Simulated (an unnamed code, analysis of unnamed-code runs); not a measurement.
# V_S in monolayer HfS2: energy, spin and levels

Question: what does V_S cost in monolayer HfS2, which spin state does it take, and where do its states lie against the vacuum level? Model: a cell of 27 host atoms with 1 S taken out, with vacuum above and below.

Calculated with the unnamed code; plane-wave PAW DFT, PBEsol and LDA; supercells relaxed in a periodic cell with vacuum, the primitive cell and the final single points with the Coulomb interaction cut along the normal.

## (1) Set-up

The cell holds 26 atoms: 9 Hf and 17 S. Cell: a = 10.791 Å, b = 10.791 Å, c = 33.000 Å, α = 90.0°, β = 90.0°, γ = 120.0°. It derives from HfS2 (HfS2 monolayer (from P-3m1)), repeated 3×3×1. Vacuum lies along c. Nearest the centre at fractional (0.556, 0.444, 0.544): Hf10 at 2.53 Å, Hf1 at 2.53 Å, Hf13 at 2.53 Å, S23 at 3.56 Å, S12 at 3.56 Å, S14 at 3.56 Å, S22 at 3.60 Å, S11 at 3.60 Å.

Coordinates:

```xyz
26
Lattice="10.7913 0.0000 0.0000 -5.3957 9.3456 0.0000 0.0000 0.0000 33.0000" Properties=species:S:1:pos:R:3
Hf    1.7986    3.1152   16.5000
S     1.7986    1.0384   17.9457
S     0.0000    2.0768   15.0543
Hf    0.0000    6.2304   16.5000
S     0.0000    4.1536   17.9457
S    -1.7986    5.1920   15.0543
Hf   -1.7986    9.3456   16.5000
S    -1.7986    7.2688   17.9457
S    -3.5971    8.3072   15.0543
Hf    5.3957    3.1152   16.5000
S     5.3957    1.0384   17.9457
S     3.5971    2.0768   15.0543
Hf    3.5971    6.2304   16.5000
S     1.7986    5.1920   15.0543
Hf    1.7986    9.3456   16.5000
S     1.7986    7.2688   17.9457
S     0.0000    8.3072   15.0543
Hf    8.9928    3.1152   16.5000
S     8.9928    1.0384   17.9457
S     7.1942    2.0768   15.0543
Hf    7.1942    6.2304   16.5000
S     7.1942    4.1536   17.9457
S     5.3957    5.1920   15.0543
Hf    5.3957    9.3456   16.5000
S     5.3957    7.2688   17.9457
S     3.5971    8.3072   15.0543
```

The cell's shortest repeat is 10.8 Å.

## (2) The perfect sheet

One layer is cut from the bulk crystal and relaxed, atoms and in-plane cell, with the Coulomb interaction cut along the normal so that the layer doesn't feel its images.

The input, cell/input.yaml:

```yaml
crystal:
  lattice:
    - [3.639664, 0.0, 0.0]
    - [-1.819832, 3.152042, 0.0]
    - [0.0, 0.0, 26.858806]
  atoms:
    - { symbol: Hf, position: [1.0, 1.0, 0.5] }
    - { symbol: S, position: [0.6666667, 0.3333333, 0.5532192] }
    - { symbol: S, position: [0.3333333, 0.6666667, 0.4467808] }
  periodic: [true, true, false]
basis:
  ecutwfc: 420
  xc_grid: 2
hamiltonian:
  xc: pbesol
kpoints:
  mp_grid: { grid: [10, 10, 1] }
scf:
  occupations: { method: fermi_dirac, width: 0.02 }
  max_iter: 60
relax:
  f_tol: 0.005
  max_steps: 60
  cell: {}
output:
  forces: true
checkpoint:
  write: "../cell.run"
  compress: false
  write_wavefunctions: false
  write_every: 100000
```

On the command line:

```
> dft run input.yaml --threads 4 --pin off --max-ram 10362MiB --backend cpu --events-out ev --progress --plain --runs-dir out
```

Numbers of over 12 decimals in the logs are rounded to 6 here.

Output:

```text
[... repeated set-up lines and file paths are left out, and long positions are rounded to six places ...]
Warning: crystal.periodic: the lattice vector that does not repeat stood 0.000° off the slab's normal, 26.859 Å along it as the deck builds it. [...]
crystal.periodic: the lattice vector that does not repeat stood 0.000° off the slab's normal, 26.859 Å along it as the deck builds it. [...]
Engine: dft, aarch64-unknown-linux-gnu
Pseudopotentials: kind: paw
Pseudopotential: Hf, paw, valence charge 26, recommended cutoff 420 eV (normal), Hf.paw
Pseudopotential: S, paw, valence charge 6, recommended cutoff 420 eV (normal), S.paw
Functional definition: PBEsol
  exchange = pbesol_x
  correlation = pbesol_c
Crystal: 3 atoms, lattice volume = 338.637 Å³
Basis set: ecut = 420 eV, 6519 PW (Γ), exchange–correlation on 50×50×400 points (8 copies of the dense FFT grid, shifted against one another)
Bands: 23, of which v1, the nominal top of the filled ones, is band 19 counted from 1 (18 counted from 0)
Symmetry: 12 space group operations
Space group: P-3m1 (ITA 164), of the structure as read, at distance tolerance 7.0e-5 Å
k-points: 14 of 100
Non-local potential: Hf, projectors of the file, l = 0: 3, l = 1: 2, l = 2: 2, l = 3: 3
Non-local potential: S, projectors of the file, l = 0: 2, l = 1: 2, l = 2: 2
PAW form: soft (Blöchl's): semilocal exchange-correlation on the pseudo side does not see the compensation charge
PAW frozen core: Hf, regenerated for the run's functional, and the local potential with it (the file was generated under x = pbe(κ = 0.804, μ = 0.219515), c = pbe(β = 0.066725))
PAW frozen core: S, regenerated for the run's functional, and the local potential with it (the file was generated under x = pbe(κ = 0.804, μ = 0.219515), c = pbe(β = 0.066725))
PAW one-centre angular grid: Hf, 590 points (default); XC on 64 Gauss nodes
PAW one-centre angular grid: S, 110 points (default); XC on 64 Gauss nodes
Initial density: superposition of atomic densities (neutral atoms: chi_scale 0, normalization atom), corrected by the library's trained network
Initial wavefunctions: pseudopotential atomic-orbital guess
Functional: x = pbesol(κ = 0.804, μ = 0.123457), c = pbesol(β = 0.046)
SCF iter   1: F=—  HF=-17372.537977 eV  |F-HF|=—  |Δ(HF+E_count)|=         —  Δρ=2.61e-3  dr2=4.48e-2  ethr=1.77e-3  ⟨swp⟩=13.9  Hψ=2446  notcnv=0
preconditioner: auto → none  [insulator: Δε(μ)=1.138 eV  Ē_g=11.616 eV  σ=0.020 eV  W_gap=1.00  n_scr=16 (ndim 8)  ℏωp=11.1 eV  f_vac=0.783  D(μ)=0.00/eV (n_scr^D=0)  ε∞_Penn≈1.9]
SCF iter   2: F=—  HF=-17372.536882 eV  |F-HF|=—  |Δ(HF+E_count)|=   1.10e-3  Δρ=1.73e-3  dr2=3.56e-2  ethr=1.18e-4  ⟨swp⟩=4.6  Hψ=953  notcnv=0
[...]
relax step   1: F+E_penalty+E_count = -17372.52988193 eV  Δ(F+E_penalty+E_count) = +0.000e0 eV  max|allowed force component| = 4.024e-2 eV/Å  Δτ_max = 0.0000 Å  P = -1.201 N/m  Ω = 338.637 Å³  fix = [c, alpha, beta]  reactions: c +0.000 N/m  (8 SCF iters, dr2 threshold 1.00e-7 eV, accepted)
[...]
relax step   2: F+E_penalty+E_count = -17372.53950016 eV  Δ(F+E_penalty+E_count) = -9.618e-3 eV  max|allowed force component| = 3.900e-2 eV/Å  Δτ_max = 0.0196 Å  P = -0.086 N/m  Ω = 330.722 Å³  energy of the carried Pulay correction = +2.228e-4 eV  fix = [c, alpha, beta]  reactions: c -0.000 N/m  (6 SCF iters, dr2 threshold 3.00e-7 eV, accepted)
[...]
relax step   5: F+E_penalty+E_count = -17372.53940514 eV  Δ(F+E_penalty+E_count) = +2.188e-4 eV  max|allowed force component| = 5.513e-5 eV/Å  Δτ_max = 0.0000 Å  P = -0.001 N/m  Ω = 330.765 Å³  fix = [c, alpha, beta]  reactions: c -0.000 N/m  stress off target by 1.11e-3 N/m on what of the cell is left free  SCF on the basis re-selected at this cell (its energy is not comparable with the rows above)  (7 SCF iters)
basis re-selected at this cell: Δ(F+E_penalty+E_count) = +2.188e-4 eV, ΔP = -0.000 N/m vs the last step (what re-selecting the basis moved, of the pressure what is left beyond the Pulay correction that the steps carried, after the strain that the cell walked [...]
SCF converged after 7 iterations
Free energy (F): -17372.539405 eV
Harris-Foulkes:  -17372.539405 eV  (|F-HF|=1.09e-11)
Internal energy: -17372.539405 eV  (E = F + TS)
E sigma→0 (E₀):  -17372.539405 eV
Fermi energy:    -5.749375 eV
--- Per-component energies (eV) ---
  E_band       = -787.598081
  E_kinetic    = 634.891728
  E_local      = -79603.890804  (includes V_loc(G=0)·N_el)
  E_nonlocal   = -1180.780603
  E_hartree    = 39195.411434
  E_xc         = -489.580625
  E_vxc        = -440.151672  (∫ρ·V_xc dr)
  E_paw        = -7974.935006  (= ΣΔE_a)
  E_vpaw       = 1411.510439  (= ΣTr[D̂ρ^β])
  E_aug_tail   = 0.000002  (compensation charges beyond the density's cutoff)
  E_ewald      = 32044.969478
  E_core_change = 1.374990  (= ΣΔE_core)
  E_smearing   = -0.000000  (= −TS)
  E_closure    = -0.000000  (closes the sum)
  Σ components = -17372.539405   (vs F -17372.539405, Δ=0.00e0)
--- Forces (eV/Å), atoms counted from 1 ---
  atom   1  Hf    -0.00000000    -0.00000000     0.00000000
  atom   2  S     -0.00000000     0.00000000     0.00005513
  atom   3  S      0.00000000    -0.00000000    -0.00005513
  max |Σ_I F_I| component: 6.73e-29 eV/Å
--- 2D stress c σ (N/m, compression-positive) ---
       -0.001113       0.000000      -0.000000
        0.000000      -0.001113      -0.000000
       -0.000000      -0.000000      -0.000000
  P = ½ c Tr σ = -0.0011 N/m
--- Relaxed structure (4 steps of the walk, 3 accepted, 1 SCFs on fresh bases) ---
  F+E_penalty+E_count = -17372.53940514 eV   max|allowed force component| = 5.513e-5 eV/Å   (the final SCF, on the basis selected at the relaxed cell)
  cell:  # Å, volume = 330.7649 Å³
    - [3.597110, 0.0, 0]
    - [-1.798555, 3.115189, 0]
    - [0, 0, 29.517617]
  atoms:
    - { symbol: Hf, position: [1.000000, 1.000000, 0.454962] }
    - { symbol: S, position: [0.666667, 0.333333, 0.503939] }
    - { symbol: S, position: [0.333333, 0.666667, 0.405986] }
```

Elapsed: 11 s, on 4 threads of Arm Neoverse V1, shared host; peak memory 0.65 GiB; 39 s of CPU time.

The in-plane vectors went from 3.640 and 3.640 Å, as in the bulk, to 3.597 and 3.597 Å; the layer is 2.89 Å thick between its outer atoms.

## (3) Does the sheet stay flat and symmetric?

The defect-free supercell is relaxed from atoms displaced by 0.08 Å at random. A buckling or a charge-density wave of the sheet itself would otherwise be counted to the defect.

The input, pristine.relax/input.yaml:

```yaml
crystal:
  lattice:
    - [10.791330164, 0.0, 0.0]
    - [-5.395665082, 9.3455660626, 0.0]
    - [0.0, 0.0, 15.0]
  atoms:
    - { symbol: Hf, position: [0.3333333333, 0.3333333333, 0.5] }
    - { symbol: S, position: [0.2222222222, 0.1111111111, 0.5963780819] }
    - { symbol: S, position: [0.1111111111, 0.2222222222, 0.4036219181] }
    - { symbol: Hf, position: [0.3333333333, 0.6666666667, 0.5] }
[... 17 atom lines left out ...]
    - { symbol: Hf, position: [1.0, 0.6666666667, 0.5] }
    - { symbol: S, position: [0.8888888889, 0.4444444444, 0.5963780819] }
    - { symbol: S, position: [0.7777777778, 0.5555555556, 0.4036219181] }
    - { symbol: Hf, position: [1.0, 1.0, 0.5] }
    - { symbol: S, position: [0.8888888889, 0.7777777778, 0.5963780819] }
    - { symbol: S, position: [0.7777777778, 0.8888888889, 0.4036219181] }
basis:
  ecutwfc: 420
  xc_grid: 2
hamiltonian:
  xc: pbesol
kpoints:
  mp_grid: { grid: [2, 2, 1] }
scf:
  occupations: { method: fermi_dirac, width: 0.01 }
  max_iter: 60
output:
  forces: true
relax:
  f_tol: 0.015
  max_steps: 100
  random_displacement: { amplitude: 0.08, seed: 2633 }
```

Output:

```text
[...]
Crystal: 27 atoms, lattice volume = 1512.766 Å³
Basis set: ecut = 420 eV, 29463 PW (Γ), exchange–correlation on 150×150×216 points (8 copies of the dense FFT grid, shifted against one another)
Bands: 206, of which v1, the nominal top of the filled ones, is band 171 counted from 1 (170 counted from 0)
Symmetry: 1 space group operations
k-points: 4
[...]
SCF iter   1: F=—  HF=-156352.121054 eV  |F-HF|=—  |Δ(HF+E_count)|=         —  Δρ=3.35e-3  dr2=3.16e-1  ethr=1.77e-3  ⟨swp⟩=7.2  Hψ=3354  notcnv=0  defer=44
[...]
SCF iter   7: F=-156352.080637 eV  HF=-156352.080636 eV  |F-HF|=1.35e-6  |Δ(HF+E_count)|=   3.84e-6  Δρ=8.34e-6  dr2=1.52e-6  ethr=1.64e-9  ⟨swp⟩=5.0  Hψ=2844  notcnv=0
SCF 1 converged in 7 iterations: F = -156352.080637 eV  dr2 = 1.52e-6
[...]
- { symbol: Hf, position: [0.336248, 0.668477, 0.499596] }
    - { symbol: S, position: [0.225144, 0.446230, 0.595877] }
    - { symbol: S, position: [0.114043, 0.557357, 0.403241] }
    - { symbol: Hf, position: [0.336246, 1.001808, 0.499564] }
    - { symbol: S, position: [0.225116, 0.779589, 0.595882] }
    - { symbol: S, position: [0.114026, 0.890718, 0.403240] }
    - { symbol: Hf, position: [0.669583, 0.335144, 0.499596] }
    - { symbol: S, position: [0.558477, 0.112897, 0.595875] }
    - { symbol: S, position: [0.447386, 0.224028, 0.403232] }
    - { symbol: Hf, position: [0.669581, 0.668475, 0.499572] }
[...]
- { symbol: Hf, position: [0.669582, 1.001811, 0.499504] }
[...]
- { symbol: Hf, position: [1.002917, 0.335146, 0.499570] }
[...]
- { symbol: Hf, position: [1.002913, 0.668475, 0.499521] }
    - { symbol: S, position: [0.891823, 0.446278, 0.595886] }
    - { symbol: S, position: [0.780670, 0.557346, 0.403242] }
    - { symbol: Hf, position: [1.002911, 1.001808, 0.499595] }
    - { symbol: S, position: [0.891810, 0.779568, 0.595885] }
    - { symbol: S, position: [0.780720, 0.890691, 0.403235] }
[key lines of the parts left out:]
SCF converged after 6 iterations
Free energy (F): -156352.735763 eV
Fermi energy:    0.303374 eV
```

Elapsed: 98 s, on 4 threads; peak memory 5.1 GiB; 6.3 min of CPU time.

A first try of the k-points missed the dense mesh's energy by 78 meV an atom, so the mesh was refined. At a 2×2×1 Γ-centred mesh the symmetric supercell lies within 5 meV an atom of the primitive cell's dense mesh.

It returns to the energy of the symmetric cell, so the symmetric sheet is kept as the host.

## (4) Band edges against the vacuum level

With the interaction cut along the normal, the potential far from the sheet is the zero of energy, so band edges and defect states of different cells share one scale, as long as a cell has no dipole along the normal.

The input, host/input.yaml:

```yaml
crystal:
  lattice:
    - [3.5971100547, 0.0, 0.0]
    - [-1.7985550273, 3.1151886875, 0.0]
    - [0.0, 0.0, 33.0]
  atoms:
    - { symbol: Hf, position: [1.0, 1.0, 0.5] }
    - { symbol: S, position: [0.6666666667, 0.3333333333, 0.5438082191] }
    - { symbol: S, position: [0.3333333333, 0.6666666667, 0.4561917809] }
  periodic: [true, true, false]
basis:
  ecutwfc: 420
  xc_grid: 2
hamiltonian:
  xc: pbesol
kpoints:
  mp_grid: { grid: [6, 6, 1] }
  band_path: { path: [VBM, CBM], npoints: 1 }
scf:
  occupations: { method: fixed }
  max_iter: 60
output:
  forces: true
  eigenvalues: true
  write_potential: true
  volumetric_format: npy
```

Output:

```text
[...]
Crystal: 3 atoms, lattice volume = 369.787 Å³
Basis set: ecut = 420 eV, 7155 PW (Γ), exchange–correlation on 50×50×450 points (8 copies of the dense FFT grid, shifted against one another)
Bands: 23, of which v1, the nominal top of the filled ones, is band 19 counted from 1 (18 counted from 0)
Symmetry: 12 space group operations
[...]
k-points: 7 of 36
[...]
SCF iter   1: F=—  HF=-17372.530917 eV  |F-HF|=—  |Δ(HF+E_count)|=         —  Δρ=2.19e-3  dr2=3.30e-2  ethr=1.77e-3  ⟨swp⟩=7.3  Hψ=878  notcnv=0  defer=13
[...]
SCF iter   7: F=-17372.526195 eV  HF=-17372.526195 eV  |F-HF|=9.81e-8  |Δ(HF+E_count)|=   1.18e-7  Δρ=1.86e-6  dr2=8.30e-9  ethr=2.63e-10  ⟨swp⟩=29.3  Hψ=2160  notcnv=0
SCF 1 converged in 7 iterations: F = -17372.526195 eV  dr2 = 8.30e-9
[...]
NSCF: frozen V_eff on 7 k-points
[...]
SCF converged after 7 iterations
Free energy (F): -17372.526195 eV
[...]
Internal energy: -17372.526195 eV  (E = F + TS)
E sigma→0 (E₀):  -17372.526195 eV
Fermi energy:    -6.289799 eV
[...]
--- Forces (eV/Å), atoms counted from 1 ---
  atom   1  Hf     0.00000000    -0.00000000     0.00000000
  atom   2  S     -0.00000000    -0.00000000    -0.01036467
  atom   3  S      0.00000000     0.00000000     0.01036467
  max |Σ_I F_I| component: 9.25e-18 eV/Å
--- Band table (eV; the first three rows and the last of 7) ---
[...]
[... further k-points left out ...]
```

Elapsed: 3.8 s, on 4 threads; peak memory 0.62 GiB.

The band edges were searched for over the zone, on the density of this mesh. The valence top lies 6.29 eV and the conduction bottom 5.20 eV below the vacuum level: a gap of 1.09 eV.

[end of part 1 of 3]

[Logs are printed without paths, hosts, clocks, repeated set-up lines and the standing remarks that a program may print on its own settings, such as how far it seeks lower states.]

[Hosts, paths, dates, database ids (printed as entryN), source tags and the programs' standing remarks are cut or masked in the printed files.]

[Maps of the electrostatic potential energy from the unnamed code leave out the sawtooth potential of an applied field or a dipole correction, so their vacuum need not be flat.]
